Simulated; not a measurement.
# Where V_F puts its levels in the gap of LiF (Fm-3m)

Aim: at which Fermi levels does V_F in LiF (Fm-3m) change its charge? The model is a cell of 54 host atoms with 1 F taken out.

Calculated with an electronic-structure code; place-levels on PBEsol runs: charge-transition levels and formation energies with image-charge correction and potential alignment at the atomic sites; PAW set soft_1.

Report form: the programs' logs are mostly left out.

## 1. Set-up

The cell holds 53 atoms: 27 Li and 26 F. Cell: a = 8.499 Å, b = 8.499 Å, c = 8.499 Å, α = 60.0°, β = 60.0°, γ = 60.0°. It derives from LiF (space group Fm-3m). Nearest the centre at fractional (0.500, 0.500, 0.500): Li28 at 2.00 Å, Li32 at 2.00 Å, Li44 at 2.00 Å, Li34 at 2.00 Å, Li50 at 2.00 Å, Li46 at 2.00 Å, F12 at 2.83 Å, F16 at 2.83 Å.

Coordinates:

```xyz
53
Lattice="0.0000 6.0099 6.0099 6.0099 0.0000 6.0099 6.0099 6.0099 0.0000" Properties=species:S:1:pos:R:3 pbc="T T T"
Li    0.0000    0.0000    0.0000
F     2.0033    2.0033    2.0033
Li    2.0033    2.0033    0.0000
F     4.0066    4.0066    2.0033
Li    4.0066    4.0066    0.0000
F     6.0099    6.0099    2.0033
Li    2.0033    0.0000    2.0033
F     4.0066    2.0033    4.0066
Li    4.0066    2.0033    2.0033
F     6.0099    4.0066    4.0066
Li    6.0099    4.0066    2.0033
F     8.0132    6.0099    4.0066
Li    4.0066    0.0000    4.0066
F     6.0099    2.0033    6.0099
Li    6.0099    2.0033    4.0066
F     8.0132    4.0066    6.0099
Li    8.0132    4.0066    4.0066
F    10.0165    6.0099    6.0099
Li    0.0000    2.0033    2.0033
F     2.0033    4.0066    4.0066
Li    2.0033    4.0066    2.0033
F     4.0066    6.0099    4.0066
Li    4.0066    6.0099    2.0033
F     6.0099    8.0132    4.0066
Li    2.0033    2.0033    4.0066
F     4.0066    4.0066    6.0099
Li    4.0066    4.0066    4.0066
Li    6.0099    6.0099    4.0066
F     8.0132    8.0132    6.0099
Li    4.0066    2.0033    6.0099
F     6.0099    4.0066    8.0132
Li    6.0099    4.0066    6.0099
F     8.0132    6.0099    8.0132
Li    8.0132    6.0099    6.0099
F    10.0165    8.0132    8.0132
Li    0.0000    4.0066    4.0066
F     2.0033    6.0099    6.0099
Li    2.0033    6.0099    4.0066
F     4.0066    8.0132    6.0099
Li    4.0066    8.0132    4.0066
F     6.0099   10.0165    6.0099
Li    2.0033    4.0066    6.0099
F     4.0066    6.0099    8.0132
Li    4.0066    6.0099    6.0099
F     6.0099    8.0132    8.0132
Li    6.0099    8.0132    6.0099
F     8.0132   10.0165    8.0132
Li    4.0066    4.0066    8.0132
F     6.0099    6.0099   10.0165
Li    6.0099    6.0099    8.0132
F     8.0132    8.0132   10.0165
Li    8.0132    8.0132    8.0132
F    10.0165   10.0165   10.0165
```

The host's dielectric constants go in as inputs: 2.09 for the electrons alone, 9.46 with the ions, from a response run on this crystal (DFPT, PBEsol) at that run's own cell.

The cell's shortest repeat is 8.5 Å.

## 2. The runs of each charge state

A transition level is the Fermi level at which two charge states cost the same, so each charge needs its own total energy, at its own relaxed structure.

Each atom starts 0.05 Å or so off its site in a random direction: a symmetric start keeps its symmetry, and would miss off-centre moves and Jahn–Teller distortions. Forces are taken at one point at (¼, ¼, ¼). The cell holds 1 electron more than the neutral one, with a uniform background that keeps it neutral on the whole.

The sampling was tested on the host first: at the k-points planned (1x1x1 shifted 0.25 0.25 0.25) its energy lies 0.006 eV an atom from the dense-mesh value, under the bound of 0.02 eV set for this test; that bounds the host's error, not the defect's.

One state's input; the others differ in charge, spin, start and seed, and in occupations where the table says so.

qm1.relax/input.yaml

```yaml
crystal:
  lattice:
    - [0.0, 2.00329385, 2.00329385]
    - [2.00329385, 0.0, 2.00329385]
    - [2.00329385, 2.00329385, 0.0]
  atoms:
    - { symbol: Li, position: [0.0, 0.0, 0.0] }
    - { symbol: F, position: [0.5, 0.5, 0.5] }
  supercell: [3, 3, 3]
  defects: [{ vacancy: 27 }]
total_charge: -1
basis:
  ecutwfc: 420
  xc_grid: 2
hamiltonian:
  xc: pbesol
  pseudopotentials: { kind: paw, paw: { folder: soft_1 }, xc_functional: pbe }
kpoints:
  mp_grid: { grid: [1, 1, 1], shift: [0.25, 0.25, 0.25] }
scf:
  occupations: { method: fixed }
  max_iter: 80
output:
  forces: true
  charged_corrections: { epsilon: 2.09, static_epsilon: 9.46 }
relax:
  f_tol: 0.02
  max_steps: 80
  random_displacement: { amplitude: 0.05, seed: 1402 }
checkpoint:
  write: "../qm1.relax.run"
  compress: false
  write_wavefunctions: true
  write_every: 100000
```

Started as:

```bash
> dft run input.yaml --threads 4 --pin off --max-ram 7536MiB --backend cpu --events-out ev --progress --plain --runs-dir out
```

The relaxed structure is kept and the sampling changed to a 2×2×2 shifted mesh.

The run of this state that the levels use, under PBEsol:

qm1.point/input.yaml

```yaml
crystal:
  checkpoint: "../qm1.relax.run"
  host: checkpoint
total_charge: -1
basis:
  ecutwfc: 420
  xc_grid: 2
hamiltonian:
  xc: pbesol
  pseudopotentials: { kind: paw, paw: { folder: soft_1 }, xc_functional: pbe }
kpoints:
  mp_grid: { grid: [2, 2, 2], shift: [0.5, 0.5, 0.5] }
scf:
  occupations: { method: fermi_dirac, width: 0.01 }
  max_iter: 80
output:
  forces: true
  eigenvalues: true
  charged_corrections:
    epsilon: 2.09
    static_epsilon: 9.46
    defect_position: [0.5, 0.5, 0.5]
  eigenstates: { localisation: true }
  populations: true
  band_densities: [{ bands: [v1, v1] }, { bands: [c1, c1] }]
  write_density: true
  write_potential: true
  volumetric_format: npy
checkpoint:
  read: "../qm1.relax.run"
  write: "../qm1.point.run"
  compress: false
  write_wavefunctions: false
  write_every: 100000
```

Relaxations under PBEsol at one point at (¼, ¼, ¼); times on 4 threads of Arm Neoverse V1, shared host:

```
charge  moment (μB)  occupations    outcome  steps  largest displacement against the far atoms (Å)  time
    −1            0        fixed  converged      5                                            0.08  17 s
     0            1        fixed  converged      4                                            0.05  30 s
    +1            0        fixed  converged      4                                            0.20  15 s
```

Single points under PBEsol at a 2×2×2 shifted mesh; times on 4 threads of Arm Neoverse V1, shared host:

```
charge  moment (μB)  occupations    outcome  time
    −1            0  fermi-dirac  converged  31 s
     0            1  fermi-dirac  converged  70 s
    +1            0  fermi-dirac  converged  31 s
```

Distances (Å) from the ideal centre to the nearest atoms after relaxation with PBEsol:

```
charge  moment (μB)       1.       2.       3.       4.       5.       6.
    −1            0  Li 1.92  Li 1.92  Li 1.92  Li 1.92  Li 1.93  Li 1.93
     0            1  Li 2.04  Li 2.05  Li 2.05  Li 2.05  Li 2.05  Li 2.05
    +1            0  Li 2.20  Li 2.20  Li 2.20  Li 2.20  Li 2.21  Li 2.21
```

## 3. place-levels, PBEsol

A charged cell interacts with its images and the background, and its potential has another zero than the host's. place-levels removes the first by a point-charge model, screened by the static dielectric constant since the ions have relaxed around the charge, and the second by comparing potentials at atoms far from the defect.

The host is a run of the defect-free crystal in the same cutoffs, grids and k-points, so that basis and sampling errors cancel in part in the differences. The host is run in a cell of 2 atoms on a matching mesh. Its band edges are searched through the zone by a band path, so the gap is smaller than, or equal to, that on the mesh. Chemical potentials are energies per atom of F (F2 molecule), run with the same functional and cutoff.

levels.point.yaml

```yaml
host:
  run: host.point.run
states: [qm1.point.run, q0_M1.point.run, qp1.point.run]
geometry_from:
  qm1.point.run: qm1.relax.run
  q0_M1.point.run: q0_M1.relax.run
  qp1.point.run: qp1.relax.run
chemical_potentials:
  F:
    energy: -797.650638
    dataset: "<sha256 of the dataset>"
epsilon: 2.09
static_epsilon: 9.46
vertical:
  - { from: qm1.point.run, to: qm1.point_neutral.run }
  - { from: qp1.point.run, to: qp1.point_neutral.run }
```

Started as:

```bash
> dft place-levels levels.point.yaml -- --threads 4 --pin off --max-ram 7536MiB
```

Elapsed: 0.32 s, on 4 threads of Arm Neoverse V1, shared host.

Under PBEsol the gap is 9.06 eV, (+1/0) 6.04, (0/−1) 7.51 eV.

Levels between the charges placed, in eV above the valence top:

```
        gap (eV)  (+1/0)  (0/−1)
PBEsol      9.06    6.04    7.51
```

Corrections by state:

```
charge  moment (μB)  image terms and alignment (eV)  band filling (eV)  ε used  over the lowest of its charge, as the program ranks them, band filling apart (eV)
    +1          0.0                           0.112                  -    9.46                                                                              0.000
     0          1.0                           0.000                  -       -                                                                              0.000
    −1          0.0                           0.501                  -    9.46                                                                              0.000
```

The charged structures listed were also run neutral, and place-levels reads from each pair, by the potential or the spins, how wide the charge is by which they differ; that can be the carrier of either run.

```
charge  rms radius (Å)  spread where it is widest against the cell (Å)  wide from (Å)  reading
    +1             1.2                                            0.68           1.20   narrow
    −1             1.2                                            0.68           1.20   narrow
```

The neutral runs of these pairs need not share the spin of the lowest neutral state, and very wide values only mean spread over the cell.

From the program's caveats on the states, each cut to its opening words:

- charge +1, 0 (1 μB), −1: its alignment with the host at atomic sites is doubtful: the cell is too small to show whether the defect's potential has decayed: take a larger one

Chemical potentials of the elements' reference phases, run alike. Formation energy by charge state (elemental references; gap 9.06 eV):

```
charge  at valence top (eV)  at conduction bottom (eV)  correction included (eV)
    +1                 0.96                      10.02                      0.11
     0                 7.00                       7.00                      0.00
    −1                14.51                       5.45                      0.50
```

```json
{"Fermi level (eV)": "0.00", "lowest formation energy (eV)": "0.96"}
{"Fermi level (eV)": "0.82", "lowest formation energy (eV)": "1.78"}
{"Fermi level (eV)": "1.65", "lowest formation energy (eV)": "2.60"}
{"Fermi level (eV)": "2.47", "lowest formation energy (eV)": "3.43"}
{"Fermi level (eV)": "3.29", "lowest formation energy (eV)": "4.25"}
{"Fermi level (eV)": "4.11", "lowest formation energy (eV)": "5.07"}
{"Fermi level (eV)": "4.94", "lowest formation energy (eV)": "5.90"}
{"Fermi level (eV)": "5.77", "lowest formation energy (eV)": "6.72"}
{"Fermi level (eV)": "6.59", "lowest formation energy (eV)": "7.00"}
{"Fermi level (eV)": "7.41", "lowest formation energy (eV)": "7.00"}
{"Fermi level (eV)": "8.23", "lowest formation energy (eV)": "6.28"}
{"Fermi level (eV)": "9.06", "lowest formation energy (eV)": "5.45"}
```

## 4. The same at the relaxations' own k-points

The relaxations' own energies give the levels at their sampling, for comparison.

levels.relax_mesh.yaml

```yaml
host:
  run: host.relax.run
states: [qm1.relax.run, q0_M1.relax.run, qp1.relax.run]
chemical_potentials:
  F:
    energy: -797.650638
    dataset: "<sha256 of the dataset>"
```

Started as:

```bash
> dft place-levels levels.relax_mesh.yaml -- --threads 4 --pin off --max-ram 7536MiB
```

Run time: 0.11 s. Hardware: 4 threads.

Levels between neighbouring charges, in eV above the valence top:

```
                        gap (eV)  (+1/0)  (0/−1)
one point at (¼, ¼, ¼)      9.05    5.96    7.40
  a 2×2×2 shifted mesh      9.06    6.04    7.51
```

Going from one point at (¼, ¼, ¼) to a 2×2×2 shifted mesh moves the levels that carry no band-filling term by up to 0.11 eV and formation energies against the elements by up to 0.21 eV.

## 5. place-levels, r2SCAN

r2SCAN on the same structure is run to see how far the result rests on the functional, though not on the errors that semilocal functionals share; the sampling changes too, to one point at (¼, ¼, ¼), so differences hold both changes.

qm1.r2scan/input.yaml

```yaml
crystal:
  checkpoint: "../qm1.relax.run"
  host: checkpoint
total_charge: -1
basis:
  ecutwfc: 500
  xc_grid: 2
hamiltonian:
  xc: r2scan
  pseudopotentials: { kind: paw, paw: { folder: soft_1 } }
kpoints:
  mp_grid: { grid: [1, 1, 1], shift: [0.25, 0.25, 0.25] }
scf:
  occupations: { method: fermi_dirac, width: 0.01 }
  max_iter: 80
output:
  forces: true
  eigenvalues: true
  charged_corrections:
    epsilon: 2.09
    static_epsilon: 9.46
    defect_position: [0.5, 0.5, 0.5]
checkpoint:
  write: "../qm1.r2scan.run"
  compress: false
  write_wavefunctions: false
  write_every: 100000
```

The job ended after 12 s (4 threads; peak memory 0.98 GiB; 44 s of CPU time).

levels.r2scan.yaml

```yaml
host:
  run: host.r2scan.run
  levels_from: { run: edges.r2scan.run }
states: [qm1.r2scan.run, q0_M1.r2scan.run, qp1.r2scan.run]
geometry_from:
  qm1.r2scan.run: qm1.relax.run
  q0_M1.r2scan.run: q0_M1.relax.run
  qp1.r2scan.run: qp1.relax.run
chemical_potentials:
  F:
    energy: -806.862156
    dataset: "<sha256 of the dataset>"
```

Started as:

```bash
> dft place-levels levels.r2scan.yaml -- --threads 4 --pin off --max-ram 7536MiB
```

Wall time 0.22 s (4 threads).

Under r2SCAN the gap is 10.22 eV, (+1/0) 6.48, (0/−1) 8.20 eV.

## 6. Cost and result

Levels between neighbouring charges, in eV above each run's own valence top:

```
                                        gap (eV)  (+1/0)  (0/−1)  CPU time a state at this stage (restarts are quicker than cold starts)
            PBEsol, 2×2×2 shifted mesh      9.06    6.04    7.51                                                                 2.8 min
r2SCAN on PBEsol structures, (¼, ¼, ¼)     10.22    6.48    8.20                                                                    77 s
```

## 7. What came out

```yaml
gap_of_the_host: 9.06 eV (PBEsol)
level_plus_1_over_0: 6.04 eV above the valence top
level_0_minus_1: 7.51 eV above the valence top
lowest_of_the_charges_placed_just_above_the_valence_top_0p02_ev: +1
lowest_of_the_charges_placed_just_below_the_conduction_bottom_0p02_ev: −1
lowest_formation_energy_at_mid_gap_of_the_charges_run_elemental_references: 5.49 eV
```

In words: Of the charges placed (−1, 0 and +1), the lowest changes at 6.04 eV (+1/0) and 7.51 eV (0/−1) above the valence top, in a gap of 9.06 eV. Charges above +1 and below −1 were not placed, so these runs say nothing of levels that involve them. States placed: +1 at 0 μB; 0 at 1 μB; −1 at 0 μB. Other spin states or structures, where not listed, weren't placed. Going from one point at (¼, ¼, ¼) to a 2×2×2 shifted mesh moves the levels that carry no band-filling term by up to 0.11 eV and formation energies against the elements by up to 0.21 eV. The program doubts the alignment of potentials for at least one state, a sign that the cell is small. Keep in mind: the images are only 8.5 Å apart; PBEsol makes the gap too small and tends to spread out bound carriers; where a gas molecule sets a chemical potential or the host's formation energy, its binding is uncorrected.

[Logs are printed without paths, hosts, clocks, repeated set-up lines and the standing remarks that a program may print on its own settings, such as how far it seeks lower states.]

[Hosts, paths, dates, database ids (printed as entryN), source tags and the programs' standing remarks are cut or masked in the printed files.]

[Where a table of states has a column of steps, it counts the stored structures, which are thinned; the runs took as many ionic steps or more.]

[A defect's name tells the site on which it was built; relaxed atoms can leave that site.]

[For some hosts the program warned that the k-mesh of the response run may be too coarse for force constants and the static dielectric constant; such warnings are not shown here.]
